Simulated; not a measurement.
**Ag (R-3m) as a conductor: channels at the Fermi level**

Is Ag (R-3m) a good ballistic conductor along one low-index direction?

Program: an electronic-structure code. Level of theory: plane-wave DFT, LDA, fully relativistic PAW files, spin-orbit coupling; ballistic transport by layer matching (Landauer), zero bias. Results are calculated unless marked as measured.

Report form: the programs' logs are mostly left out.

This is not the structure that Ag takes at ambient pressure and room temperature (fcc); it is a model or a phase of other conditions.

## (1) The structure

The structure is trigonal, space group R-3m (No. 166). Conventional cell: a = 2.946 Å, b = 2.946 Å, c = 21.614 Å, α = 90.00°, β = 90.00°, γ = 120.00°. Ag has 12 Ag at 2.94 to 2.95 Å nearest. Ag has 12 Ag at 2.94 to 2.95 Å nearest.

Coordinates:

```cif
data_structure
_symmetry_space_group_name_H-M 'R-3m:H'
_symmetry_Int_Tables_number 166
_cell_length_a 2.9461
_cell_length_b 2.9461
_cell_length_c 21.6139
_cell_angle_alpha 90.000
_cell_angle_beta 90.000
_cell_angle_gamma 120.000
_cell_volume 162.46
loop_
_atom_site_label
_atom_site_type_symbol
_atom_site_symmetry_multiplicity
_atom_site_Wyckoff_symbol
_atom_site_fract_x
_atom_site_fract_y
_atom_site_fract_z
_atom_site_occupancy
Ag1 Ag 3 a 0.00000 0.00000 0.00000 1
Ag2 Ag 6 c 0.00000 0.00000 0.77772 1
```

## (2) The bulk crystal

A single point of the primitive cell comes first: the pressure and the density of states show where the cell and the Fermi level stand.

File input.yaml:

```yaml
crystal:
  lattice:
    - [1.4730471633, 0.8504641763, 7.20465]
    - [-1.4730471633, 0.8504641763, 7.20465]
    - [0.0, -1.7009283525, 7.20465]
  atoms:
    - { symbol: Ag, position: [1.0, 0.0, 0.0] }
    - { symbol: Ag, position: [0.777719, 0.777719, 0.777719] }
    - { symbol: Ag, position: [0.222281, 0.222281, 0.222281] }
hamiltonian:
  xc: lda
  pseudopotentials: { kind: paw_fr }
scf:
  occupations: { method: fermi_dirac, width: 0.1 }
magnetization:
  noncollinear: true
  spin_orbit: true
kpoints:
  mp_grid: { grid: [16, 16, 16] }
output:
  dos: { projected: false, e_range: [-8, 6], de: 0.05 }
  forces: true
  stress: true
```

The run is started by

```
dft run input.yaml --threads 4 --pin off --max-ram 8192MiB --backend cpu --events-out ev --progress --plain --runs-dir out
```

The job ended after 48 s (4 threads of Intel Xeon Platinum 8488C (Sapphire Rapids), shared host; peak memory 2.1 GiB).

Numbers from this step:

```
free energy             : -22381.0345 eV
energy at zero smearing : -22381.0205 eV
Fermi energy            : 15.67 eV
pressure                : -11.82 GPa
```

The density of states has structure finer than the step of the table below, so its rows give means over 0.5 eV, whole bins alone (the curve runs from -8 to 5.95 eV). Peaks (eV: height): -5.50: 12.3, -5.00: 10.7, -4.80: 14.1, -4.55: 10.8, -4.00: 12.4, -3.85: 11.5, -2.85: 12.9.

Cut short of the highest computed levels, where the bands run out. Density of states against energy, zero at the Fermi level; means over each step:

```tsv
energy (eV)	density of states (states/eV a cell)
-7.5	0.0238
-7.0	0.204
-6.5	0.381
-6.0	3.10
-5.5	9.79
-5.0	9.05
-4.5	8.06
-4.0	9.76
-3.5	8.81
-3.0	10.8
-2.5	2.56
-2.0	0.722
-1.5	0.720
-1.0	0.739
-0.5	0.793
0.0	0.896
0.5	0.837
1.0	0.825
1.5	0.788
2.0	0.878
2.5	0.733
3.0	0.601
3.5	0.669
4.0	0.687
4.5	0.907
5.0	1.22
5.5	1.28
```

The pressure of -12 GPa shows that this functional would shrink the cell, by an amount that the stiffness sets; the lattice is kept as given.

## (3) Current along the normal of (001)

The cell is set up so that its first two vectors span the (001) plane. A perfect crystal passes every channel, so the count of right-moving states at the Fermi level is the result. The mesh across the current, 28×28, is finer than the density's, because channels open and close sharply across the zone. Energies from -0.27 to 0.27 eV in steps of 0.036 eV cover the slope of the Fermi function at 300 K, so the program can form a conductance.

This run holds the same structure in another cell (a 7.403 → 2.946 Å, b 7.403 → 2.946 Å, α 23.0 → 101.5°, β 23.0 → 78.5°, γ 23.0 → 120.0°).

input.yaml, the sections that differ from step 2:

```yaml
crystal:
  lattice:
    - [2.9460943266, 0.0, 0.0]
    - [-1.4730471633, 2.5513925288, 0.0]
    - [1.4730471633, -0.8504641763, 7.20465]
  atoms:
    - { symbol: Ag, position: [0.0, 0.0, 0.0] }
    - { symbol: Ag, position: [0.222281, 0.777719, 0.333157] }
    - { symbol: Ag, position: [0.777719, 0.222281, 0.666843] }
kpoints:
  mp_grid: { grid: [15, 15, 6] }
output:
  transmission:
    leads: [[0, 0]]
    kmesh: [28, 28]
    e_range: [-0.27, 0.27]
    de: 0.036
# hamiltonian, scf, magnetization: as in step 2
```

Wall time 5 min (4 threads); peak memory 1.9 GiB.

This step gave:

```yaml
free_energy: -22381.0325 eV
energy_at_zero_smearing: -22381.0179 eV
fermi_energy: 15.73 eV
cell_area: 7.517 Å²
ballistic_conductance_of_the_lead: 8.00e14 S/m²
estimated_errors_of_the_lead_s_conductance: 0, 4.4, 0.5 % (band edges, k-mesh, distance from neutral)
lead_conductance_per_cell: 0.7756 G₀
```

Both spins together. The open channels, zone mean, lead by energy, zero at the Fermi level:

```tsv
energy (eV)	open channels, zone mean, lead
-0.270	1.56
-0.234	1.56
-0.198	1.55
-0.162	1.53
-0.126	1.56
-0.090	1.56
-0.054	1.49
-0.018	1.55
0.018	1.54
0.054	1.60
0.090	1.61
0.126	1.61
0.162	1.63
0.198	1.66
0.234	1.65
0.270	1.68
```

Open channels over k1 and k2. At -0.0180 eV from the Fermi level (the log's summary may quote the solved energy on the other side of it), spin spinor.

Ten even steps from '_' (0.00) to '@' (2.00), each cell a mean:
```
@@@@@@@@@@@@@@@@@@@@@@@@@@@@@@@@::______________________
@@@@@@@@@@@@@@@@@@@@@@@@@@@@@@@@@@==____________________
@@@@@@@@@@@@@@@@@@--@@@@@@@@@@@@@@@@**__________________
@@@@@@@@@@@@@@@@@@%%@@@@@@@@@@@@@@@@@@%%________________
@@@@@@@@@@@@@@@@@@@@@@@@@@@@@@@@@@@@@@@@@@::____________
@@@@@@@@@@@@@@@@@@@@@@@@@@@@@@@@@@@@@@@@@@@@++__________
@@@@@@@@::@@@@@@@@@@@@@@@@@@@@@@@@@@@@::@@@@@@##________
@@@@@@@@@@@@@@@@@@@@@@@@@@@@@@@@@@@@@@@@@@@@@@@@@@..____
@@@@@@@@@@@@@@@@@@@@@@@@@@**@@@@@@@@@@@@@@@@@@@@@@@@--__
@@@@@@@@@@@@@@@@@@@@@@@@==__====@@@@@@@@@@@@@@@@@@@@@@++
@@@@@@@@@@@@@@@@@@@@@@@@##______@@@@@@@@@@@@@@@@@@@@@@@@
@@##@@@@@@@@@@@@@@@@@@@@@@::::__::@@@@@@@@@@@@@@@@@@@@@@
@@__++@@@@@@@@@@@@@@@@@@@@@@@@==@@@@@@@@@@@@@@@@@@@@@@@@
@@____--@@@@@@@@@@@@@@@@@@@@@@@@@@@@@@@@@@@@@@@@@@@@@@@@
@@______..@@@@@@@@::@@@@@@@@@@@@@@@@@@@@@@@@@@@@::@@@@@@
@@__________##@@@@@@@@@@@@@@@@@@@@@@@@@@@@@@@@@@@@@@@@@@
@@____________++@@@@@@@@@@@@@@@@@@@@@@@@@@@@@@@@@@@@@@@@
@@______________::@@@@@@@@@@@@@@@@@@@@@@@@@@@@@@@@@@@@@@
@@__________________%%@@@@@@@@@@@@@@@@::@@@@@@@@@@@@@@@@
@@____________________**@@@@@@@@@@@@@@@@@@@@@@@@@@@@@@@@
@@______________________==@@@@@@@@@@@@@@@@@@@@@@@@@@@@@@
@@########################@@@@@@@@@@@@@@@@@@@@@@@@@@@@@@
```
Columns: k1 (b1) from -0.5 to 0.464; rows upwards: k2 (b2) from -0.5 to 0.464.

Spin spinor, k parallel (0, 0); listed up to 1.5 Å⁻¹. Im kz of the slowest decaying states against energy, zero at the Fermi level:

```tsv
energy (eV)	decay 1 (Å⁻¹)	decay 2 (Å⁻¹)	decay 3 (Å⁻¹)	decay 4 (Å⁻¹)
-0.270	0.0417	0.940	0.943	0.991
-0.234	0.0518	0.943	0.946	0.993
-0.198	0.0600	0.946	0.949	0.996
-0.162	0.0670	0.949	0.951	0.998
-0.126	0.0732	0.952	0.954	1.00
-0.090	0.0788	0.955	0.957	1.00
-0.054	0.0838	0.958	0.959	1.01
-0.018	0.0885	0.960	0.962	1.01
0.018	0.0928	0.963	0.964	1.01
0.054	0.0967	0.966	0.967	1.01
0.090	0.100	0.968	0.969	1.01
0.126	0.104	0.971	0.971	1.02
0.162	0.107	0.973	0.974	1.02
0.198	0.110	0.976	0.976	1.02
0.234	0.113	0.978	0.978	1.02
0.270	0.116	0.980	0.981	1.03
```

Slowest decay crystal 0 over k1 and k2. At -0.0180 eV from the Fermi level (the log's summary may quote the solved energy on the other side of it), spin spinor.

Ten even steps from '0' (0.000) to '9' (0.785), each cell a mean:
```
0000000000000000244332234443
0000000000000000025788788774
0000000000000000001489999873
0000000000000000000027999972
0000000000000000000001589971
0000000000000000000000048871
0000000000000000000000004772
0000000000000000000000000363
0000000000000000000000000023
0000000000000000000000000001
0000000000000010000000000000
0000000000000000000000000000
0310000000000000000000000000
0362000000000000000000000000
0377200000000000000000000000
0278830000000000000000000000
0179984000000000000000000000
0279998510000000000000000000
0378999873000000000000000000
0378888887510000000000000000
0355543444541000000000000000
0000000000000000000000000000
```
Columns: k1 (b1) from -0.5 to 0.464; rows upwards: k2 (b2) from -0.5 to 0.464.

The program's largest error estimate for it is 4.4 %, from the k-mesh.

By hand: G/A = G0 N/A = 7.748×10⁻⁵ S × 0.7756 / 7.517×10⁻²⁰ m² = 0.800×10¹⁵ S/m², with N the thermal mean of the channels per spin.

## (4) Current along the normal of (001), with changed settings

A repeat with a deliberate mistake in the input, to see how the program answers it.

This step: plane-wave DFT, LDA, fully relativistic PAW files, spin-orbit coupling; ballistic transport by layer matching (Landauer), zero bias; changed: output.transmission.e_range = [1, -1], scf.max_iter = 60.

Changes to input.yaml since step 3:

```diff
@@ -14,2 +14,3 @@
   occupations: { method: fermi_dirac, width: 0.1 }
+  max_iter: 60
 magnetization:
@@ -20,6 +21,2 @@
 output:
-  transmission:
-    leads: [[0, 0]]
-    kmesh: [28, 28]
-    e_range: [-0.27, 0.27]
-    de: 0.036
+  transmission: { leads: [[0, 0]], kmesh: [28, 28], e_range: [1, -1], de: 0.036 }
```

Elapsed: 0.21 s, on 4 threads; peak memory 0.11 GiB.

The program refused the input before any cycle.

The program's message: “Error: invalid value for `output.transmission.e_range`: [1, -1] eV must be finite with min < max”

The change that led to it: output.transmission.e_range = [1, -1].

## (5) Current along the normal of (001), with changed settings (run 2)

A repeat with a changed input, to see how far the result depends on it.

This step: plane-wave DFT, LDA, fully relativistic PAW files, spin-orbit coupling; ballistic transport by layer matching (Landauer), zero bias; changed: output.transmission.kmesh = [21, 21], output.transmission.temperature = 400.0.

input.yaml, the sections that differ from step 4:

```yaml
scf:
  occupations: { method: fermi_dirac, width: 0.1 }
output:
  transmission:
    leads: [[0, 0]]
    kmesh: [21, 21]
    e_range: [-0.27, 0.27]
    de: 0.036
    temperature: 400.0
# crystal, hamiltonian, magnetization, kpoints: as in step 4
```

Wall time 3.1 min (4 threads); peak memory 1.9 GiB; 11 min of CPU time.

Residual by cycle:

cycle, log10 residual and a bar from the least value:
```
        1        0.6 ##############################
        2        0.1 ############################
        3       -1.3 ########################
        4       -3.0 ##################
        5       -3.8 ###############
        6       -4.8 ############
        7       -6.2 #######
        8       -6.9 #####
        9       -8.3
```

The run finished with changed settings (output.transmission.kmesh = [21, 21] and output.transmission.temperature = 400.0); it serves as a test.

The two runs compared:

```tsv
quantity	this run	sound run	difference
ballistic conductance of the lead (S/m²)	8.402e14	7.995e14	4.1e13
lead conductance per cell (G₀)	0.81513	0.77564	0.0395
```

## (6) Outcome

- Sharvin conductance along the normal of (001): 8.0e14 S/m²

Ag (R-3m) conducts ballistically at 0.80×10¹⁵ S/m² along the one direction obtained, below copper's free-electron value, G0 k_F²/4π = 1.14×10¹⁵ S/m² for k_F = 1.36 Å⁻¹. This is a form of Ag that a database lists, not the one stable at room conditions. One direction alone gave a result, so the anisotropy and an average ρλ aren't obtained. A ballistic conductance counts channels; it says nothing of how often electrons scatter.

[Logs are printed without paths, hosts, clocks, repeated set-up lines and the standing remarks that a program may print on its own settings, such as how far it seeks lower states.]

[Hosts, paths, dates, database ids (printed as entryN), source tags and the programs' standing remarks are cut or masked in the printed files.]
